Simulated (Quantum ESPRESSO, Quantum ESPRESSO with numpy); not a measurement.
# BeSe: deformation potentials from strained cells, part 2 of 2

Wanted: volume and shear deformation potentials of BeSe, with elastic constants from the same runs. The cell was relaxed beforehand at this level; its volume lies 0.9 % over that of the starting entry.

Quantum ESPRESSO 7.5; DFT LDA, scalar-relativistic, plane waves, GBRV ultrasoft pseudopotentials.

So far. Step 6 (Ground state of the strained cell: uniform, -1 %): The run ends at a pressure of 2.74 GPa. Step 8 (Ground state of the strained cell: along z, +1 %): The run ends at a pressure of -0.78 GPa.

The database entry behind the starting cell differs from later determinations by our own check (about 1.3 % short), so it need not match the best structure at ambient conditions.

**10. Ground state of the strained cell: along z, -1 %**

The opposite sign, so that central differences cancel the even orders.

The cell differs from the one that the last finished run ended in (a 3.613 → 3.577 Å, b 3.613 → 3.577 Å, α 60.2 → 59.8°, β 60.2 → 59.8°, γ 59.7 → 60.3°).

Contents of scf.in:

```
&control
   calculation = 'scf'
   prefix = 'x'
   outdir = './tmp'
   pseudo_dir = './pseudo'
   tprnfor = .true.
   tstress = .true.
/
&system
   ibrav = 0
   nat = 2
   ntyp = 2
   ecutwfc = 45.0
   ecutrho = 270.0
   occupations = 'fixed'
   nbnd = 7
/
&electrons
   conv_thr = 1.0d-10
   mixing_beta = 0.7
   electron_maxstep = 100
/
ATOMIC_SPECIES
 Be      9.0122  Be.upf
 Se     78.9710  Se.upf
CELL_PARAMETERS angstrom
     0.000000000    2.542290231    2.516867329
     2.542290231    0.000000000    2.516867329
     2.542290231    2.542290231    0.000000000
ATOMIC_POSITIONS crystal
 Be     0.000000000   0.000000000   0.000000000
 Se     0.250000000   0.250000000   0.250000000
K_POINTS automatic
 6 6 6 0 0 0
```

Command:

```console
$ OMP_NUM_THREADS=1 mpirun -n 4 pw.x -nk 4 -in scf.in > scf.out
```

Log:

```text
[banner, memory and clock lines left out]
Program PWSCF v.7.5

     Message from routine setup:
     using ibrav=0 with symmetry is DISCOURAGED, use correct ibrav instead

     G-vector sticks info

     bravais-lattice index     =            0
     lattice parameter (alat)  =       6.7603  a.u.
     unit-cell volume          =     219.5519 (a.u.)^3
     number of atoms/cell      =            2
     number of atomic types    =            2
     number of electrons       =        10.00
[...]
atom    2 type  2   force =     0.00000000    0.00000000    0.00000000

     Total force =     0.000000     Total SCF correction =     0.000000

     Computing stress (Cartesian axis) and pressure

          total   stress  (Ry/bohr**3)                   (kbar)     P=        9.08
   0.00004342   0.00000000  -0.00000000            6.39        0.00       -0.00
   0.00000000   0.00004342  -0.00000000            0.00        6.39       -0.00
  -0.00000000  -0.00000000   0.00009840           -0.00       -0.00       14.47

     XML data file, charge density, pseudopotentials, collected wavefunctions
[key lines of the parts left out:]
!    total energy              =     -71.30234660 Ry
convergence has been achieved in   8 iterations
```

Wall time 2.6 s (4 MPI ranks of Arm Neoverse V2, shared host); peak memory 0.25 GiB; 9.9 s of CPU time.

The run ends at a pressure of 0.91 GPa.

**11. Strained cell: along z, -1 %**

Contents of bands.in:

```
&control
  verbosity = 'high'
   calculation = 'bands'
   prefix = 'x'
   outdir = './tmp'
   pseudo_dir = './pseudo'
/
&system
  nbnd = 13
   ibrav = 0
   nat = 2
   ntyp = 2
   ecutwfc = 45.0
   ecutrho = 270.0
   occupations = 'fixed'
/
&electrons
  diago_full_acc = .true.
  diago_thr_init = 1.0d-9
   conv_thr = 1.0d-10
   mixing_beta = 0.7
   electron_maxstep = 100
/
ATOMIC_SPECIES
 Be      9.0122  Be.upf
 Se     78.9710  Se.upf
CELL_PARAMETERS angstrom
     0.000000000    2.542290231    2.516867329
     2.542290231    0.000000000    2.516867329
     2.542290231    2.542290231    0.000000000
ATOMIC_POSITIONS crystal
 Be     0.000000000   0.000000000   0.000000000
 Se     0.250000000   0.250000000   0.250000000
K_POINTS crystal
 4
   0.000000000  0.500000000  0.500000000 1
   0.500000000  0.000000000  0.500000000 1
   0.500000000  0.500000000  0.000000000 1
   0.000000000  0.000000000  0.000000000 1
```

Command:

```console
$ OMP_NUM_THREADS=1 mpirun -n 4 pw.x -nk 4 -in bands.in > bands.out
```

Log:

```text
[banner, memory and clock lines left out]
Program PWSCF v.7.5

     Atomic positions and unit cell read from directory:
     ./tmp/x.save/

     Message from routine setup:
     using ibrav=0 with symmetry is DISCOURAGED, use correct ibrav instead

     G-vector sticks info

     bravais-lattice index     =            0
     lattice parameter (alat)  =       6.7603  a.u.
     unit-cell volume          =     219.5519 (a.u.)^3
     number of atoms/cell      =            2
     number of atomic types    =            2
     number of electrons       =        10.00
[...]
17.6596  20.6660  20.6900  22.3801  22.4015

          k = 0.0000 0.7036 0.0000 (  1114 PWs)   bands (ev):

   -92.1388  -6.4915   0.3949   2.9033   2.9200   8.1112   9.8834  17.6516
    17.6596  20.6660  20.6900  22.3801  22.4015

          k = 0.0000 0.0000 0.7107 (  1122 PWs)   bands (ev):

   -92.1388  -6.4490   0.4625   2.8320   2.8320   8.0381   9.7853  17.6726
    17.6726  20.7224  20.7942  22.3501  22.3501

          k = 0.0000 0.0000 0.0000 (  1115 PWs)   bands (ev):

   -92.1389  -8.4175   5.7007   5.7007   5.7564  10.2167  10.6442  10.6643
    10.6643  17.8342  18.3491  18.5875  20.1911

     XML data file, pseudopotentials, collected wavefunctions
```

It took 1.1 s on 4 MPI ranks; peak memory 0.25 GiB; 4.2 s of CPU time.

From the highest filled level of the list; bands 1 to 5 are filled. Levels at the listed points:

```csv
k1,k2,k3,band 3 (eV),band 4 (eV),band 5 (eV),band 6 (eV),band 7 (eV),band 8 (eV)
0,0.5,0.5,-5.362,-2.853,-2.836,2.355,4.127,11.9
0.5,0,0.5,-5.362,-2.853,-2.836,2.355,4.127,11.9
0.5,0.5,0,-5.294,-2.925,-2.925,2.282,4.029,11.92
0,0,0,-0.0557,-0.0557,0,4.46,4.888,4.908
```

**12. Ground state of the strained cell: shear along [111], +1 %**

A shear along [111] gives the trigonal potential and C44. The ions follow it, since the sublattices can shift against each other.

The cell differs from the one that the last finished run ended in (a 3.577 → 3.632 Å, b 3.577 → 3.632 Å, c 3.595 → 3.632 Å, α 59.8 → 58.7°, β 59.8 → 58.7°, γ 60.3 → 58.7°).

Contents of relax.in:

```
&control
   calculation = 'relax'
   prefix = 'x'
   outdir = './tmp'
   pseudo_dir = './pseudo'
   tprnfor = .true.
   tstress = .true.
   forc_conv_thr = 1.5d-04
   etot_conv_thr = 1.0d-06
   nstep = 40
/
&system
   ibrav = 0
   nat = 2
   ntyp = 2
   ecutwfc = 45.0
   ecutrho = 270.0
   occupations = 'fixed'
   nbnd = 7
/
&electrons
   conv_thr = 1.0d-10
   mixing_beta = 0.7
   electron_maxstep = 100
/
&ions
/
ATOMIC_SPECIES
 Be      9.0122  Be.upf
 Se     78.9710  Se.upf
CELL_PARAMETERS angstrom
     0.050845805    2.567713133    2.567713133
     2.567713133    0.050845805    2.567713133
     2.567713133    2.567713133    0.050845805
ATOMIC_POSITIONS crystal
 Be     0.000000000   0.000000000   0.000000000
 Se     0.250000000   0.250000000   0.250000000
K_POINTS automatic
 6 6 6 0 0 0
```

Command:

```console
$ OMP_NUM_THREADS=1 mpirun -n 4 pw.x -nk 4 -in relax.in > relax.out
```

Log:

```text
[banner, memory and clock lines left out]
Program PWSCF v.7.5

     Message from routine setup:
     using ibrav=0 with symmetry is DISCOURAGED, use correct ibrav instead

     G-vector sticks info

     bravais-lattice index     =            0
     lattice parameter (alat)  =       6.8628  a.u.
     unit-cell volume          =     221.7035 (a.u.)^3
     number of atoms/cell      =            2
     number of atomic types    =            2
     number of electrons       =        10.00
[...]
Gradient error          =      7.0E-07 Ry/Bohr

     bfgs converged in   5 scf cycles and   4 bfgs steps
     (criteria: energy <  1.0E-06 Ry, force <  1.5E-04 Ry/Bohr)

     End of BFGS Geometry Optimization

     Final energy             =     -71.3018235122 Ry

     File ./tmp/x.bfgs deleted, as requested
Begin final coordinates

ATOMIC_POSITIONS (crystal)
Be               0.0011268638        0.0011268638        0.0011268638
Se               0.2488731362        0.2488731362        0.2488731362
End final coordinates

     XML data file, charge density, pseudopotentials, collected wavefunctions
[key lines of the parts left out:]
!    total energy              =     -71.30182351 Ry
convergence has been achieved in   4 iterations
```

Wall time 6.2 s (4 MPI ranks); peak memory 0.25 GiB; 25 s of CPU time.

The relaxation ends 0.8 meV an atom lower, with a largest force of 3.1e-5 eV/Å.

**13. Strained cell: shear along [111], +1 %**

Changes to bands.in since step 11:

```diff
@@ -27,8 +27,8 @@
 CELL_PARAMETERS angstrom
-     0.000000000    2.542290231    2.516867329
-     2.542290231    0.000000000    2.516867329
-     2.542290231    2.542290231    0.000000000
+     0.050845805    2.567713133    2.567713133
+     2.567713133    0.050845805    2.567713133
+     2.567713133    2.567713133    0.050845805
 ATOMIC_POSITIONS crystal
- Be     0.000000000   0.000000000   0.000000000
- Se     0.250000000   0.250000000   0.250000000
+ Be     0.001126864   0.001126864   0.001126864
+ Se     0.248873136   0.248873136   0.248873136
 K_POINTS crystal
```

Command:

```console
$ OMP_NUM_THREADS=1 mpirun -n 4 pw.x -nk 4 -in bands.in > bands.out
```

Log:

```text
[banner, memory and clock lines left out]
Program PWSCF v.7.5

     Atomic positions and unit cell read from directory:
     ./tmp/x.save/

     Message from routine setup:
     using ibrav=0 with symmetry is DISCOURAGED, use correct ibrav instead

     G-vector sticks info

     bravais-lattice index     =            0
     lattice parameter (alat)  =       6.8628  a.u.
     unit-cell volume          =     221.7035 (a.u.)^3
     number of atoms/cell      =            2
     number of atomic types    =            2
     number of electrons       =        10.00
[...]
17.4689  20.4771  20.5028  22.1357  22.2103

          k =-0.0071 0.7144-0.0071 (  1126 PWs)   bands (ev):

   -92.2801  -6.5601   0.3527   2.6841   2.9363   7.9791   9.7568  17.3906
    17.4689  20.4771  20.5028  22.1357  22.2103

          k =-0.0071-0.0071 0.7144 (  1126 PWs)   bands (ev):

   -92.2801  -6.5601   0.3527   2.6841   2.9363   7.9791   9.7568  17.3906
    17.4689  20.4771  20.5028  22.1357  22.2103

          k = 0.0000 0.0000 0.0000 (  1135 PWs)   bands (ev):

   -92.2802  -8.4682   5.4326   5.6904   5.6904   9.8339  10.5042  10.6677
    10.6677  17.6758  18.3305  18.3305  20.0596

     XML data file, pseudopotentials, collected wavefunctions
```

The job ended after 1.1 s (4 MPI ranks; peak memory 0.25 GiB).

From the highest filled level of the list; bands 1 to 5 are filled. Levels at the listed points:

```csv
k1,k2,k3,band 3 (eV),band 4 (eV),band 5 (eV),band 6 (eV),band 7 (eV),band 8 (eV)
0,0.5,0.5,-5.338,-3.006,-2.754,2.289,4.066,11.7
0.5,0,0.5,-5.338,-3.006,-2.754,2.289,4.066,11.7
0.5,0.5,0,-5.338,-3.006,-2.754,2.289,4.066,11.7
0,0,0,-0.2578,0,0,4.144,4.814,4.977
```

**14. Ground state of the strained cell: shear along [111], -1 %**

The opposite sign, so that central differences cancel the even orders.

The cell differs from the one that the last finished run ended in (a 3.632 → 3.560 Å, b 3.632 → 3.560 Å, c 3.632 → 3.560 Å, α 58.7 → 61.3°, β 58.7 → 61.3°, γ 58.7 → 61.3°).

Changes to relax.in since step 12:

```diff
@@ -31,5 +31,5 @@
 CELL_PARAMETERS angstrom
-     0.050845805    2.567713133    2.567713133
-     2.567713133    0.050845805    2.567713133
-     2.567713133    2.567713133    0.050845805
+    -0.050845805    2.516867329    2.516867329
+     2.516867329   -0.050845805    2.516867329
+     2.516867329    2.516867329   -0.050845805
 ATOMIC_POSITIONS crystal
```

Command:

```console
$ OMP_NUM_THREADS=1 mpirun -n 4 pw.x -nk 4 -in relax.in > relax.out
```

Log:

```text
[banner, memory and clock lines left out]
Program PWSCF v.7.5

     Message from routine setup:
     using ibrav=0 with symmetry is DISCOURAGED, use correct ibrav instead

     G-vector sticks info

     bravais-lattice index     =            0
     lattice parameter (alat)  =       6.7270  a.u.
     unit-cell volume          =     221.7026 (a.u.)^3
     number of atoms/cell      =            2
     number of atomic types    =            2
     number of electrons       =        10.00
[...]
Gradient error          =      4.9E-07 Ry/Bohr

     bfgs converged in   5 scf cycles and   4 bfgs steps
     (criteria: energy <  1.0E-06 Ry, force <  1.5E-04 Ry/Bohr)

     End of BFGS Geometry Optimization

     Final energy             =     -71.3018225143 Ry

     File ./tmp/x.bfgs deleted, as requested
Begin final coordinates

ATOMIC_POSITIONS (crystal)
Be              -0.0013020811       -0.0013020811       -0.0013020811
Se               0.2513020811        0.2513020811        0.2513020811
End final coordinates

     XML data file, charge density, pseudopotentials, collected wavefunctions
[key lines of the parts left out:]
!    total energy              =     -71.30182251 Ry
convergence has been achieved in   4 iterations
```

The job ended after 6.1 s (4 MPI ranks; peak memory 0.25 GiB).

The relaxation ends 1.1 meV an atom lower, with a largest force of 2.2e-5 eV/Å.

**15. Strained cell: shear along [111], -1 %**

Changes to bands.in since step 13:

```diff
@@ -27,8 +27,8 @@
 CELL_PARAMETERS angstrom
-     0.050845805    2.567713133    2.567713133
-     2.567713133    0.050845805    2.567713133
-     2.567713133    2.567713133    0.050845805
+    -0.050845805    2.516867329    2.516867329
+     2.516867329   -0.050845805    2.516867329
+     2.516867329    2.516867329   -0.050845805
 ATOMIC_POSITIONS crystal
- Be     0.001126864   0.001126864   0.001126864
- Se     0.248873136   0.248873136   0.248873136
+ Be    -0.001302081  -0.001302081  -0.001302081
+ Se     0.251302081   0.251302081   0.251302081
 K_POINTS crystal
```

Command:

```console
$ OMP_NUM_THREADS=1 mpirun -n 4 pw.x -nk 4 -in bands.in > bands.out
```

Log:

```text
[banner, memory and clock lines left out]
Program PWSCF v.7.5

     Atomic positions and unit cell read from directory:
     ./tmp/x.save/

     Message from routine setup:
     using ibrav=0 with symmetry is DISCOURAGED, use correct ibrav instead

     G-vector sticks info

     bravais-lattice index     =            0
     lattice parameter (alat)  =       6.7270  a.u.
     unit-cell volume          =     221.7026 (a.u.)^3
     number of atoms/cell      =            2
     number of atomic types    =            2
     number of electrons       =        10.00
[...]
17.5082  20.4109  20.5679  22.0844  22.2592

          k = 0.0071 0.7002 0.0071 (  1138 PWs)   bands (ev):

   -92.2804  -6.5599   0.3531   2.6764   2.9443   7.9780   9.7579  17.3539
    17.5082  20.4109  20.5679  22.0844  22.2592

          k = 0.0071 0.0071 0.7002 (  1138 PWs)   bands (ev):

   -92.2804  -6.5599   0.3531   2.6764   2.9443   7.9780   9.7579  17.3539
    17.5082  20.4109  20.5679  22.0844  22.2592

          k = 0.0000 0.0000 0.0000 (  1151 PWs)   bands (ev):

   -92.2804  -8.4680   5.5241   5.5241   5.7649   9.9218  10.4273  10.4273
    10.8975  17.6763  18.3305  18.3305  20.1002

     XML data file, pseudopotentials, collected wavefunctions
```

Wall time 1.2 s (4 MPI ranks); peak memory 0.25 GiB; 4.4 s of CPU time.

From the highest filled level of the list; bands 1 to 5 are filled. Levels at the listed points:

```csv
k1,k2,k3,band 3 (eV),band 4 (eV),band 5 (eV),band 6 (eV),band 7 (eV),band 8 (eV)
0,0.5,0.5,-5.412,-3.088,-2.821,2.213,3.993,11.59
0.5,0,0.5,-5.412,-3.088,-2.821,2.213,3.993,11.59
0.5,0.5,0,-5.412,-3.088,-2.821,2.213,3.993,11.59
0,0,0,-0.2408,-0.2408,0,4.157,4.662,4.662
```

**16. Deformation potentials**

Levels of different cells share no zero. Differences between bands need none; single edges are taken against the potential at the nuclei and a deep semicore band.

This step: DFT LDA, scalar-relativistic, plane waves, GBRV ultrasoft pseudopotentials (Quantum ESPRESSO with numpy post-processing).

This step gave:

```
bulk modulus                            : 84.4 GPa
conduction volume potential             : 4.543 eV, from the deepest semicore band
valence volume potential                : 2.327 eV, from the deepest semicore band
C11                                     : 138.5 GPa
C12                                     : 57 GPa
C44                                     : 70.7 GPa
shear deformation potential b           : -1.865 eV (Bir-Pikus, valence band at Γ)
shear deformation potential d           : -4.798 eV (Bir-Pikus, valence band at Γ)
Ξu of the X valleys                     : 7.204 eV, Herring-Vogt Xi_u of that conduction valley
effective acoustic potentials           : 6.66, 6.85 eV, electrons and holes, as the scattering model takes them: the volume part, with a shear part where a uniaxial potential or b and d were obtained; below cubic symmetry the r.m.s. over the strain directions that were run, each counted once
volume deformation potential of the gap : 2.216 eV, dE_gap/dlnV
pressure coefficient of the gap         : -26.3 meV/GPa
```

Central differences at +-0.01; hydro per unit volume strain; trig: xy = yz = xz; mean over a degenerate set; potential at the nuclei: smooth potential under a Gaussian of 0.2 Å, mean over atoms; neither reference gives absolute potentials. Deformation, by row:

```csv
strain,band,point,kx (Å⁻¹),ky (Å⁻¹),kz (Å⁻¹),"dE/d(strain), from the electrostatic potential at the nuclei (eV)",the same from the deepest semicore band (eV),lowest branch less the mean (eV),highest branch less the mean (eV)
hydro,conduction,X,-1.236,0,0,2.963,4.543,-,-
hydro,valence,Γ,0,0,0,0.747,2.327,0,0
zz,conduction,X,-1.236,0,0,0.561,2.144,-,-
zz,conduction,X,0,0,-1.236,7.766,9.349,-,-
zz,valence,Γ,0,0,0,0.749,2.332,-3.731,1.865
trig,conduction,X,-1.236,0,0,0.047,0.043,-,-
trig,valence,Γ,0,0,0,-0.002,-0.006,-16.62,8.31
```

One per cent more volume, by uniform scaling, moves the gap of 2.39 eV by +22 meV.

**17. What came out**

```json
{"bulk modulus": "84.4 GPa", "conduction volume potential": "4.543 eV, from the deepest semicore band", "valence volume potential": "2.327 eV, from the deepest semicore band", "C11": "138.5 GPa", "C12": "57 GPa", "C44": "70.7 GPa", "shear deformation potential b": "-1.865 eV (Bir-Pikus, valence band at Γ)", "shear deformation potential d": "-4.798 eV (Bir-Pikus, valence band at Γ)", "Ξu of the X valleys": "7.204 eV, Herring-Vogt Xi_u of that conduction valley", "effective acoustic potentials": "6.66, 6.85 eV, electrons and holes, as the scattering model takes them: the volume part, with a shear part where a uniaxial potential or b and d were obtained; below cubic symmetry the r.m.s. over the strain directions that were run, each counted once", "volume deformation potential of the gap": "2.216 eV, dE_gap/dlnV", "pressure coefficient of the gap": "-26.3 meV/GPa"}
```

What this shows: The gap changes by 2.22 eV per unit of uniform volume strain, and by -26 meV per GPa of hydrostatic pressure. Uniform shrinking of the cell narrows the gap. A stretch along a cube axis splits the equivalent conduction valleys, which repopulates them and changes the conductivity mass. Differences between bands need no reference. Shifts of a single edge depend on the reference, and neither one used here is absolute. Spin–orbit coupling is left out, which can shift and split bands of the heavier elements.

[Launcher and loader lines and one remark on files are left out of these logs.]

[Logs are printed without paths, hosts, clocks, repeated set-up lines and the standing remarks that a program may print on its own settings, such as how far it seeks lower states.]

[Hosts, paths, dates, database ids (printed as entryN), source tags and the programs' standing remarks are cut or masked in the printed files.]
